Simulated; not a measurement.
# Gd2CCl: which magnetic order is lowest

Does Gd2CCl prefer parallel or opposed moments?

Method: PBEsol with U = 6 eV on Gd f; plane-wave spin-polarised DFT, collinear, default PAW files, self-consistent single point.

Report form: the programs' logs are mostly left out.

In doubt: warnings of the run leave room for a lower electronic state (steps 3, 4, 5, 7), so energies may not be the lowest and differences between runs may mislead; couplings from runs with rigid moments are approximate, which bears on exchange couplings and what follows from them.

## (1) The structure

It takes space group R-3m (No. 166, trigonal). The conventional cell has a = 3.697 Å, b = 3.697 Å, c = 20.573 Å, α = 90.00°, β = 90.00°, γ = 120.00°. Gd has 3 C at 2.50 Å and 3 Cl at 3.02 Å nearest. C has 6 Gd at 2.50 Å nearest. Cl has 6 Gd at 3.02 Å nearest. Farther neighbours and most contacts between anions are not listed.

As a file:

```cif
data_structure
_symmetry_space_group_name_H-M 'R-3m:H'
_symmetry_Int_Tables_number 166
_cell_length_a 3.6971
_cell_length_b 3.6971
_cell_length_c 20.5732
_cell_angle_alpha 90.000
_cell_angle_beta 90.000
_cell_angle_gamma 120.000
_cell_volume 243.53
loop_
_atom_site_label
_atom_site_type_symbol
_atom_site_symmetry_multiplicity
_atom_site_Wyckoff_symbol
_atom_site_fract_x
_atom_site_fract_y
_atom_site_fract_z
_atom_site_occupancy
Gd1 Gd 6 c 0.66667 0.33333 0.10385 1
C1 C 3 b 0.33333 0.66667 0.16667 1
Cl1 Cl 3 a 0.00000 0.00000 0.00000 1
```

## (2) Start 1: ferro ++

A self-consistent run from these starting moments shows which magnetic state they lead to.

All moments start parallel, the simplest order.

input.yaml

```yaml
crystal:
  lattice:
    - [1.8485340378, 1.0672516243, 6.8577207822]
    - [-1.8485340378, 1.0672516243, 6.8577207822]
    - [0.0, -2.1345032486, 6.8577207822]
  atoms:
    - { symbol: Gd, position: [0.77051407, 0.77051407, 0.77051407], spin: 7.0 }
    - { symbol: Gd, position: [0.22948593, 0.22948593, 0.22948593], spin: 7.0 }
    - { symbol: C, position: [0.5, 0.5, 0.5] }
    - { symbol: Cl, position: [0.0, 0.0, 0.0] }
magnetization:
  spin_polarized: true
kpoints:
  mp_grid: { grid: [10, 10, 10] }
hamiltonian:
  xc: pbesol
  hubbard:
    sites: [{ species: Gd, l: f, u_eff: 6.0 }]
    projectors: ortho-atomic
scf:
  occupations: { method: fermi_dirac, width: 0.15 }
checkpoint:
  write: ground.run
  compress: false
  write_wavefunctions: false
  write_every: 100000
```

Started as:

```
> dft run input.yaml --threads 4 --pin off --max-ram 8192MiB --backend cpu --events-out ev --progress --plain --runs-dir out
```

Wall time 26 s (4 threads of Arm Neoverse V1, shared host); peak memory 0.9 GiB.

Site moment by atom:

| atom | site moment (μB) |
| --- | --- |
| Gd1 | 6.99 |
| Gd2 | 6.99 |
| C3 | -0.15 |
| Cl4 | -0.01 |

The run ends ferromagnetic, with moments up to 6.99 μB.

## (3) Order 2, typed as antiferro +−

Opposed moments come next; the k mesh has the same density, so that energies compare.

Edit input.yaml of step 2 so:

```diff
@@ -7,3 +7,3 @@
     - { symbol: Gd, position: [0.77051407, 0.77051407, 0.77051407], spin: 7.0 }
-    - { symbol: Gd, position: [0.22948593, 0.22948593, 0.22948593], spin: 7.0 }
+    - { symbol: Gd, position: [0.22948593, 0.22948593, 0.22948593], spin: -7.0 }
     - { symbol: C, position: [0.5, 0.5, 0.5] }
```

Wall time 35 s (4 threads); peak memory 0.89 GiB.

Site moment by atom:

| atom | site moment (μB) |
| --- | --- |
| Gd1 | 6.96 |
| Gd2 | -6.96 |
| C3 | 0.00 |
| Cl4 | 0.00 |

The run ends antiferromagnetic, with moments up to 6.96 μB, 6.56 meV an atom above the first run in free energy.

## (4) Start 3: antiferro q=(0,1/2,1/2) +−+−

Wavevectors q are in fractions of the reciprocal vectors of the first cell as typed.

This order needs a doubled cell of 8 atoms.

input.yaml, the sections that differ from step 3:

```yaml
crystal:
  lattice:
    - [1.8485340378, 1.0672516243, 6.8577207822]
    - [-3.6970680756, 2.1345032486, 13.7154415644]
    - [-1.8485340378, -1.0672516243, 13.7154415644]
  atoms:
    - { symbol: Gd, position: [0.77051407, 0.0, 0.77051407], spin: 7.0 }
    - { symbol: Gd, position: [0.77051407, 0.5, 0.77051407], spin: -7.0 }
    - { symbol: Gd, position: [0.22948593, 0.0, 0.22948593], spin: 7.0 }
    - { symbol: Gd, position: [0.22948593, 0.5, 0.22948593], spin: -7.0 }
    - { symbol: C, position: [0.5, 0.0, 0.5] }
    - { symbol: C, position: [0.5, 0.5, 0.5] }
    - { symbol: Cl, position: [0.0, 0.0, 0.0] }
    - { symbol: Cl, position: [0.0, 0.5, 0.0] }
kpoints:
  mp_grid: { grid: [10, 5, 10] }
# magnetization, hamiltonian, scf, checkpoint: as in step 3
```

Wall time 4.3 min (4 threads); peak memory 3.3 GiB.

Site moment by atom:

| atom | site moment (μB) |
| --- | --- |
| Gd1 | 6.97 |
| Gd2 | -6.97 |
| Gd3 | 6.97 |
| Gd4 | -6.97 |
| C5 | 0.05 |
| C6 | -0.05 |
| Cl7 | 0.00 |
| Cl8 | 0.00 |

The run ends antiferromagnetic, with moments up to 6.97 μB, 4.26 meV an atom above the first run in free energy.

## (5) Start 4: antiferro q=(0,0,1/2) +−−+

The cell is doubled to 8 atoms to hold this order.

This run holds the same structure in another cell (b 14.364 → 7.182 Å, c 13.881 → 14.364 Å, α 14.9 → 29.8°, β 26.1 → 29.8°).

input.yaml, the sections that differ from step 4:

```yaml
crystal:
  lattice:
    - [1.8485340378, 1.0672516243, 6.8577207822]
    - [-1.8485340378, 1.0672516243, 6.8577207822]
    - [0.0, -4.2690064972, 13.7154415644]
  atoms:
    - { symbol: Gd, position: [0.77051407, 0.77051407, 0.385257035], spin: 7.0 }
    - { symbol: Gd, position: [0.77051407, 0.77051407, 0.885257035], spin: -7.0 }
    - { symbol: Gd, position: [0.22948593, 0.22948593, 0.114742965], spin: -7.0 }
    - { symbol: Gd, position: [0.22948593, 0.22948593, 0.614742965], spin: 7.0 }
    - { symbol: C, position: [0.5, 0.5, 0.25] }
    - { symbol: C, position: [0.5, 0.5, 0.75] }
    - { symbol: Cl, position: [0.0, 0.0, 0.0] }
    - { symbol: Cl, position: [0.0, 0.0, 0.5] }
kpoints:
  mp_grid: { grid: [10, 10, 5] }
# magnetization, hamiltonian, scf, checkpoint: as in step 4
```

Wall time 3.7 min (4 threads); peak memory 2.9 GiB; 15 min of CPU time.

The run ends antiferromagnetic, with moments up to 6.97 μB, 4.41 meV an atom above the first run in free energy.

## (6) Order 5, typed as antiferro q=(1/2,1/2,1/2) +−+−

This order needs a doubled cell of 8 atoms.

This run holds the same structure in another cell (a 7.182 → 14.364 Å, b 7.182 → 13.881 Å, c 14.364 → 13.881 Å, α 29.8 → 15.3°, β 29.8 → 14.9°, γ 29.8 → 14.9°).

input.yaml, the sections that differ from step 5:

```yaml
crystal:
  lattice:
    - [3.6970680756, 2.1345032486, 13.7154415644]
    - [0.0, 2.1345032486, 13.7154415644]
    - [1.8485340378, -1.0672516243, 13.7154415644]
  atoms:
    - { symbol: Gd, position: [0.614742965, 0.77051407, 0.77051407], spin: 7.0 }
    - { symbol: Gd, position: [0.114742965, 0.77051407, 0.77051407], spin: -7.0 }
    - { symbol: Gd, position: [0.885257035, 0.22948593, 0.22948593], spin: 7.0 }
    - { symbol: Gd, position: [0.385257035, 0.22948593, 0.22948593], spin: -7.0 }
    - { symbol: C, position: [0.75, 0.5, 0.5] }
    - { symbol: C, position: [0.25, 0.5, 0.5] }
    - { symbol: Cl, position: [0.0, 0.0, 0.0] }
    - { symbol: Cl, position: [0.5, 0.0, 0.0] }
kpoints:
  mp_grid: { grid: [5, 10, 10] }
# magnetization, hamiltonian, scf, checkpoint: as in step 5
```

Run time: 1.7 min. Hardware: 4 threads; peak memory 2.1 GiB.

The run ends antiferromagnetic, with moments up to 6.99 μB, 0.151 meV an atom above the first run in free energy.

## (7) Start 6: antiferro q=(0,0,1/2) +−+−

The cell is doubled to 8 atoms to hold this order.

input.yaml, the sections that differ from step 6:

```yaml
crystal:
  lattice:
    - [1.8485340378, 1.0672516243, 6.8577207822]
    - [-1.8485340378, 1.0672516243, 6.8577207822]
    - [0.0, -4.2690064972, 13.7154415644]
  atoms:
    - { symbol: Gd, position: [0.77051407, 0.77051407, 0.385257035], spin: 7.0 }
    - { symbol: Gd, position: [0.77051407, 0.77051407, 0.885257035], spin: -7.0 }
    - { symbol: Gd, position: [0.22948593, 0.22948593, 0.114742965], spin: 7.0 }
    - { symbol: Gd, position: [0.22948593, 0.22948593, 0.614742965], spin: -7.0 }
    - { symbol: C, position: [0.5, 0.5, 0.25] }
    - { symbol: C, position: [0.5, 0.5, 0.75] }
    - { symbol: Cl, position: [0.0, 0.0, 0.0] }
    - { symbol: Cl, position: [0.0, 0.0, 0.5] }
kpoints:
  mp_grid: { grid: [10, 10, 5] }
# magnetization, hamiltonian, scf, checkpoint: as in step 6
```

It took 4 min on 4 threads; peak memory 2.9 GiB.

The run ends antiferromagnetic, with moments up to 6.97 μB, 3.92 meV an atom above the first run in free energy.

## (8) The states side by side

Lowest of the starts tried; no proof of the ground state. Ranking, by row:

| typed order | final state | order kept | energy over the lowest (meV an atom) | energy (meV a magnetic atom) | largest moment (μB) | net moment (μB a cell) | atoms |
| --- | --- | --- | --- | --- | --- | --- | --- |
| ferro ++ | ferromagnetic | yes | 0 | 0 | 6.986 | 14.44 | 4 |
| antiferro q=(1/2,1/2,1/2) +-+- | antiferromagnetic | yes | 0.151 | 0.301 | 6.986 | 0 | 8 |
| antiferro q=(0,0,1/2) +-+- | antiferromagnetic | yes | 3.923 | 7.845 | 6.97 | 0 | 8 |
| antiferro q=(0,1/2,1/2) +-+- | antiferromagnetic | yes | 4.263 | 8.525 | 6.969 | 0 | 8 |
| antiferro q=(0,0,1/2) +--+ | antiferromagnetic | yes | 4.415 | 8.829 | 6.968 | 0 | 8 |
| antiferro +- | antiferromagnetic | yes | 6.564 | 13.13 | 6.961 | 0 | 4 |

## (9) Against a Heisenberg model

Couplings from a run on the lowest state (rigid moments), the nearest shells, then any above a tenth of the largest J:

| pair | distance (Å) | mean J (meV) | range within the shell (meV) |
| --- | --- | --- | --- |
| Gd–Gd | 3.35 | 2.34 | 0 |
| Gd–Gd | 3.70 | 0.384 | 0 |
| Gd–Gd | 4.78 | -0.0448 | 0 |
| Gd–Gd | 4.99 | 0.231 | 0 |
| Gd–Gd | 6.04 | -0.0439 | 0 |
| Gd–Gd | 6.21 | -0.283 | 0 |
| Gd–Gd | 6.40 | -0.229 | 0 |
| Gd–Gd | 7.08 | 0.0203 | 0 |

With E = −Σ J e·e over ordered pairs, summed pair by pair out to 11.73 Å, the orders cost (meV a magnetic atom):

| typed order | self-consistent | from the couplings |
| --- | --- | --- |
| ferro ++ | 0.0 | 0.0 |
| antiferro q=(1/2,1/2,1/2) +-+- | 0.3 | 0.5 |
| antiferro q=(0,0,1/2) +-+- | 7.8 | 8.1 |
| antiferro q=(0,1/2,1/2) +-+- | 8.5 | 8.6 |
| antiferro q=(0,0,1/2) +--+ | 8.8 | 8.0 |
| antiferro +- | 13.1 | 12.0 |

## (10) Results

| Quantity | Value |
| --- | --- |
| lowest state found | ferromagnetic (typed ferro ++) |
| largest site moment in that state | 6.99 μB |
| net moment a cell in that state | 14.4 μB |
| next state | antiferromagnetic, 0.301 meV a magnetic atom higher |

**Reading.** Of the runs that finished, the ferromagnetic state from the start «ferro ++» lies lowest, with moments up to 6.99 μB, 0.30 meV a magnetic atom below the next, an antiferromagnetic state. The two lowest states lie so close that the mesh, the functional or spin–orbit coupling could swap them. The moments on Gd change by no more than 1 % between the orders, so they keep their size. A coupling run on the lowest state with moments reads a negative rotation (-0.055 meV a cell at q = (0.29, 0.29, -0.50) of its cell, a point of a coarse mesh), so another order, collinear or not, may lie lower; for orders in the ranking the self-consistent energies outweigh this reading. The couplings rank the orders otherwise than the self-consistent runs; why was not tested. These are free energies at a smearing of 0.15 eV; extrapolated to zero width the step to the next state is 0.409 meV a magnetic atom.

To bear in mind: Only free energies at a smearing of 0.15 eV are compared; with states at the Fermi level the differences shift at zero width. Only 6 distinct collinear end states were compared; further patterns, canted and longer-period orders are not in the ranking. The cell is a computed entry of a database, at its computed volume; whether it is the phase that this substance takes at low temperature was not checked, so the results belong to this structure alone. The 4f shell is half filled, so it carries no orbital moment to first order.

[Logs and program files are shortened in this print: banners, set-up blocks, solver, clock and traceback lines can be left out without a mark of their own.]

[Logs are printed without paths, hosts, clocks, repeated set-up lines and the standing remarks that a program may print on its own settings, such as how far it seeks lower states.]

[Hosts, paths, dates, database ids (printed as entryN), source tags and the programs' standing remarks are cut or masked in the printed files.]

[Where a cell is said to come from a database of computed structures, the database is the Materials Project.]
